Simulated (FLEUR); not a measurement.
# MnPt: which magnetic order is lowest, part 2 of 2

Aim: find out whether MnPt carries moments, and which collinear order costs least.

FLEUR MaX-R8.1; PBE; all-electron FLAPW, Dirac cores, scalar-relativistic bands.

So far, largest spin moment in the muffin-tin sphere (μB): step 2 (start 1: ferro +) 3.81; step 3 (order 2, typed as antiferro q=(1/2,1/2,0) +-) 3.78; step 4 (run 3 (antiferro q=(0,0,1/2) +-)) 3.81; step 5 (order 4, typed as antiferro q=(1/2,1/2,1/2) +-) 3.71; step 6 (order 5, typed as antiferro q=(0,1/2,1/2) +-) 3.76.

## 7. Order 6, typed as antiferro q=(0,1/2,0) +-

This order needs a doubled cell of 4 atoms. The mesh is halved along the doubled vector, so that both cells sample the same points.

inp.xml

```
<?xml version="1.0" encoding="UTF-8" standalone="no"?>
<fleurInput fleurInputVersion="0.39">
   <comment>
      MnPt
   </comment>
   <calculationSetup>
      <cutoffs Kmax="3.6" Gmax="10.8" GmaxXC="10.8" numbands="0"/>
      <scfLoop itmax="90" minDistance="0.00002" maxIterBroyd="15" imix="Anderson" alpha="0.05" precondParam="0.0" spinf="2.0" sdNocoIR="T"/>
      <coreElectrons ctail="T" frcor="F" kcrel="0" coretail_lmax="0"/>
      <xcFunctional name="pbe" relativisticCorrections="F"/>
      <magnetism jspins="2"/>
      <soc l_soc="F" theta="0.0" phi="0.0" spav="F"/>
      <expertModes spex="0" secvar="F"/>
      <geometryOptimization l_f="F" forcealpha="1.0" forcemix="BFGS" epsdisp="0.00001" epsforce="0.00001"/>
      <ldaU l_linMix="F" mixParam="0.05" spinf="1.0"/>
   </calculationSetup>
   <cell>
      <bzIntegration valenceElectrons="62.0" mode="hist" fermiSmearingEnergy="0.00183747">
         <kPointListSelection listName="default-1"/>
         <xi:include xmlns:xi="http://www.w3.org/2001/XInclude" href="kpts.xml"> </xi:include>
      </bzIntegration>
      <xi:include xmlns:xi="http://www.w3.org/2001/XInclude" href="sym.xml"> </xi:include>
      <bulkLattice scale="1.0">
         <bravaisMatrix>
            <row-1>    5.3479249326179996     0.0000000000000000     0.0000000000000000</row-1>
            <row-2>    0.0000000000000000    10.6958498652359992     0.0000000000000000</row-2>
            <row-3>    0.0000000000000000     0.0000000000000000     6.9163976160359999</row-3>
         </bravaisMatrix>
      </bulkLattice>
   </cell>
   <atomSpecies>
      <species name="Manganese 3.500" element="Mn" atomicNumber="25">
         <mtSphere radius="2.5" gridPoints="827" logIncrement="0.015"/>
         <atomicCutoffs lmax="10" lnonsphr="8"/>
         <electronConfig flipSpins="F">
            <coreConfig>(1s1/2) (2s1/2) (2p1/2) (2p3/2)</coreConfig>
            <valenceConfig>(3s1/2) (3p1/2) (3p3/2) (4s1/2) (3d3/2) (3d5/2)</valenceConfig>
            <stateOccupation state="(3d3/2)" spinUp="1.25" spinDown="0.75"/>
            <stateOccupation state="(3d5/2)" spinUp="3.0" spinDown="0.0"/>
         </electronConfig>
         <energyParameters s="4" p="4" d="3" f="4"/>
         <lo type="SCLO" l="0" n="3" eDeriv="0"/>
         <lo type="SCLO" l="1" n="3" eDeriv="0"/>
      </species>
      <species name="Manganese -3.500" element="Mn" atomicNumber="25">
         <mtSphere radius="2.5" gridPoints="827" logIncrement="0.015"/>
         <atomicCutoffs lmax="10" lnonsphr="8"/>
         <electronConfig flipSpins="F">
            <coreConfig>(1s1/2) (2s1/2) (2p1/2) (2p3/2)</coreConfig>
            <valenceConfig>(3s1/2) (3p1/2) (3p3/2) (4s1/2) (3d3/2) (3d5/2)</valenceConfig>
            <stateOccupation state="(3d3/2)" spinUp="0.75" spinDown="1.25"/>
            <stateOccupation state="(3d5/2)" spinUp="0.0" spinDown="3.0"/>
         </electronConfig>
         <energyParameters s="4" p="4" d="3" f="4"/>
         <lo type="SCLO" l="0" n="3" eDeriv="0"/>
         <lo type="SCLO" l="1" n="3" eDeriv="0"/>
      </species>
      <species name="Platinum (Pt)" element="Pt" atomicNumber="78">
         <mtSphere radius="2.5" gridPoints="827" logIncrement="0.016"/>
         <atomicCutoffs lmax="10" lnonsphr="8"/>
         <electronConfig flipSpins="F">
            <coreConfig>(1s1/2) (2s1/2) (2p1/2) (2p3/2) (3s1/2) (3p1/2) (3p3/2) (4s1/2) (3d3/2) (3d5/2) (4p1/2) (4p3/2) (5s1/2) (4d3/2) (4d5/2) (4f5/2) (4f7/2)</coreConfig>
            <valenceConfig>(5p1/2) (5p3/2) (6s1/2) (5d3/2) (5d5/2)</valenceConfig>
            <stateOccupation state="(6s1/2)" spinUp="0.500000" spinDown="0.500000"/>
            <stateOccupation state="(5d3/2)" spinUp="1.800000" spinDown="1.800000"/>
            <stateOccupation state="(5d5/2)" spinUp="2.700000" spinDown="2.700000"/>
         </electronConfig>
         <energyParameters s="6" p="6" d="5" f="5"/>
         <lo type="SCLO" l="1" n="5" eDeriv="0"/>
      </species>
   </atomSpecies>
   <atomGroups>
      <atomGroup species="Manganese 3.500">
         <relPos label="                   1">.0000000000 .0000000000 .0000000000</relPos>
         <force calculate="T" relaxXYZ="TTT"/>
      </atomGroup>
      <atomGroup species="Manganese -3.500">
         <relPos label="                   2">.0000000000 1.000/2.000 .0000000000</relPos>
         <force calculate="T" relaxXYZ="TTT"/>
      </atomGroup>
      <atomGroup species="Platinum (Pt)">
         <relPos label="                   3">1.000/2.000 1.000/4.000 1.000/2.000</relPos>
         <relPos label="                   4">1.000/2.000 -1.000/4.000 1.000/2.000</relPos>
         <force calculate="T" relaxXYZ="TTT"/>
      </atomGroup>
   </atomGroups>
   <output dos="F" band="F" slice="F">
      <bandDOS minEnergy="-.5*Htr" maxEnergy="0.5*Htr" sigma="0.015" storeEVData="T"/>
      <plotting iplot="0" polar="F">
         <plot TwoD="T" vec1="  1.0  0.0  0.0" vec2="  0.0  1.0  0.0" vec3="  0.0  0.0  1.0" zero="  0.0  0.0  0.0" file="plot"/>
      </plotting>
      <moessbauerParams electricFieldGradient="F" isomerShift="F" coreHyperfine="F" valenceHyperfine="F"/>
   </output>
</fleurInput>
```

crystal.txt

```
MnPt
&input film=F cartesian=F /
2.83000000000  0.00000000000  0.00000000000
0.00000000000  5.66000000000  0.00000000000
0.00000000000  0.00000000000  3.66000000000
1.8897261246
1.0 1.0 1.0

4
25 0.00000000000  0.00000000000  0.00000000000 : 3.500
25 0.00000000000  0.50000000000  0.00000000000 : -3.500
78 0.50000000000  0.25000000000  0.50000000000
78 0.50000000000  0.75000000000  0.50000000000

&kpt div1=12 div2=6 div3=12 gamma=T /
```

Launch:

```bash
$ OMP_NUM_THREADS=1 inpgen -f crystal.txt > inpgen.log  # inp.xml is then edited as shown
$ OMP_NUM_THREADS=1 mpirun -n 4 fleur_MPI > fleur.log
```

Hardware: 4 MPI ranks of Arm Neoverse V1, shared host.

Numbers from this step:

```yaml
free_energy: -1066981.0949 eV
program_s_band_gap_on_this_mesh_in_a_metal_only_a_level_spacing: 0.02732 eV
magnetization: 0 μB
final_state: antiferromagnetic
largest_moment: 3.758 μB
```

It lies 225 meV a seeded atom under the first start, and its largest moment is 3.76 μB against 3.81 μB.

## 8. Order 7, typed as no spin polarisation

Without spin polarisation no moment can form, so the difference from the other runs is what forming moments gains.

The k list default-1 (kpts.xml, not shown) is a Γ-centred 12×12×12 mesh.

inp.xml, as its differences from that of step 7:

```diff
@@ -10,3 +10,3 @@
       <xcFunctional name="pbe" relativisticCorrections="F"/>
-      <magnetism jspins="2"/>
+      <magnetism jspins="1"/>
       <soc l_soc="F" theta="0.0" phi="0.0" spav="F"/>
@@ -17,3 +17,3 @@
    <cell>
-      <bzIntegration valenceElectrons="62.0" mode="hist" fermiSmearingEnergy="0.00183747">
+      <bzIntegration valenceElectrons="31.0" mode="hist" fermiSmearingEnergy="0.00183747">
          <kPointListSelection listName="default-1"/>
@@ -25,3 +25,3 @@
             <row-1>    5.3479249326179996     0.0000000000000000     0.0000000000000000</row-1>
-            <row-2>    0.0000000000000000    10.6958498652359992     0.0000000000000000</row-2>
+            <row-2>    0.0000000000000000     5.3479249326179996     0.0000000000000000</row-2>
             <row-3>    0.0000000000000000     0.0000000000000000     6.9163976160359999</row-3>
@@ -31,3 +31,3 @@
    <atomSpecies>
-      <species name="Manganese 3.500" element="Mn" atomicNumber="25">
+      <species name="Manganese (Mn)" element="Mn" atomicNumber="25">
          <mtSphere radius="2.5" gridPoints="827" logIncrement="0.015"/>
@@ -37,17 +37,4 @@
             <valenceConfig>(3s1/2) (3p1/2) (3p3/2) (4s1/2) (3d3/2) (3d5/2)</valenceConfig>
-            <stateOccupation state="(3d3/2)" spinUp="1.25" spinDown="0.75"/>
-            <stateOccupation state="(3d5/2)" spinUp="3.0" spinDown="0.0"/>
-         </electronConfig>
-         <energyParameters s="4" p="4" d="3" f="4"/>
-         <lo type="SCLO" l="0" n="3" eDeriv="0"/>
-         <lo type="SCLO" l="1" n="3" eDeriv="0"/>
-      </species>
-      <species name="Manganese -3.500" element="Mn" atomicNumber="25">
-         <mtSphere radius="2.5" gridPoints="827" logIncrement="0.015"/>
-         <atomicCutoffs lmax="10" lnonsphr="8"/>
-         <electronConfig flipSpins="F">
-            <coreConfig>(1s1/2) (2s1/2) (2p1/2) (2p3/2)</coreConfig>
-            <valenceConfig>(3s1/2) (3p1/2) (3p3/2) (4s1/2) (3d3/2) (3d5/2)</valenceConfig>
-            <stateOccupation state="(3d3/2)" spinUp="0.75" spinDown="1.25"/>
-            <stateOccupation state="(3d5/2)" spinUp="0.0" spinDown="3.0"/>
+            <stateOccupation state="(3d3/2)" spinUp="1.000000" spinDown="1.000000"/>
+            <stateOccupation state="(3d5/2)" spinUp="1.500000" spinDown="1.500000"/>
          </electronConfig>
@@ -72,3 +59,3 @@
    <atomGroups>
-      <atomGroup species="Manganese 3.500">
+      <atomGroup species="Manganese (Mn)">
          <relPos label="                   1">.0000000000 .0000000000 .0000000000</relPos>
@@ -76,9 +63,4 @@
       </atomGroup>
-      <atomGroup species="Manganese -3.500">
-         <relPos label="                   2">.0000000000 1.000/2.000 .0000000000</relPos>
-         <force calculate="T" relaxXYZ="TTT"/>
-      </atomGroup>
       <atomGroup species="Platinum (Pt)">
-         <relPos label="                   3">1.000/2.000 1.000/4.000 1.000/2.000</relPos>
-         <relPos label="                   4">1.000/2.000 -1.000/4.000 1.000/2.000</relPos>
+         <relPos label="                   2">1.000/2.000 1.000/2.000 1.000/2.000</relPos>
          <force calculate="T" relaxXYZ="TTT"/>
```

crystal.txt

```
MnPt
&input film=F cartesian=F /
2.83000000000  0.00000000000  0.00000000000
0.00000000000  2.83000000000  0.00000000000
0.00000000000  0.00000000000  3.66000000000
1.8897261246
1.0 1.0 1.0

2
25 0.00000000000  0.00000000000  0.00000000000
78 0.50000000000  0.50000000000  0.50000000000

&kpt div1=12 div2=12 div3=12 gamma=T /
```

This step gave:

| Quantity | Value |
| --- | --- |
| free energy | -533489.3991 eV |
| program's band gap on this mesh (in a metal only a level spacing) | 3.16e-4 eV |
| final state | non-magnetic (no spin polarisation) |

It lies 924 meV a seeded atom over the first start.

## 9. The states side by side

Free energies are divided by the number of seeded atoms, so that cells of unlike size compare. Wavevectors q in the names are fractions of the primitive cell's reciprocal vectors.

Orders:

```tsv
start	final state	typed order kept	energy over the lowest (meV a seeded atom)	largest sphere moment (μB)	net moment (μB a primitive cell)	mesh matched
ferro +	ferromagnetic	yes	345.3	3.815	4.223	yes
antiferro q=(1/2,1/2,0) +-	antiferromagnetic	yes	0	3.778	0	yes
antiferro q=(0,0,1/2) +-	antiferromagnetic	yes	279.3	3.805	0	yes
antiferro q=(1/2,1/2,1/2) +-	antiferromagnetic	yes	82.08	3.713	0	yes
antiferro q=(0,1/2,1/2) +-	antiferromagnetic	yes	298.6	3.764	0	yes
antiferro q=(0,1/2,0) +-	antiferromagnetic	yes	120.6	3.758	0	yes
no spin polarisation	non-magnetic	-	1269	0	0	yes
```

## 10. Results

```
lowest state found                 : antiferromagnetic (typed antiferro q=(1/2,1/2,0) +-)
largest site spin moment           : 3.78 μB
next finished state                : antiferromagnetic, 82.1 meV a seeded atom higher
energy gained by spin polarisation : 1269 meV a seeded atom
```

The lowest state found is antiferromagnetic, reached from the start antiferro q=(1/2,1/2,0) +-, with moments up to 3.78 μB. The next finished state costs 82 meV a seeded atom. This is the lowest of 7 finished starts, no proof of the ground state.

[Logs and program files are shortened in this print: banners, set-up blocks, solver, clock and traceback lines can be left out without a mark of their own.]

[Logs are printed without paths, hosts, clocks, repeated set-up lines and the standing remarks that a program may print on its own settings, such as how far it seeks lower states.]

[Hosts, paths, dates, database ids (printed as entryN), source tags and the programs' standing remarks are cut or masked in the printed files.]

[Where a cell is said to come from a database of computed structures, the database is the Materials Project.]
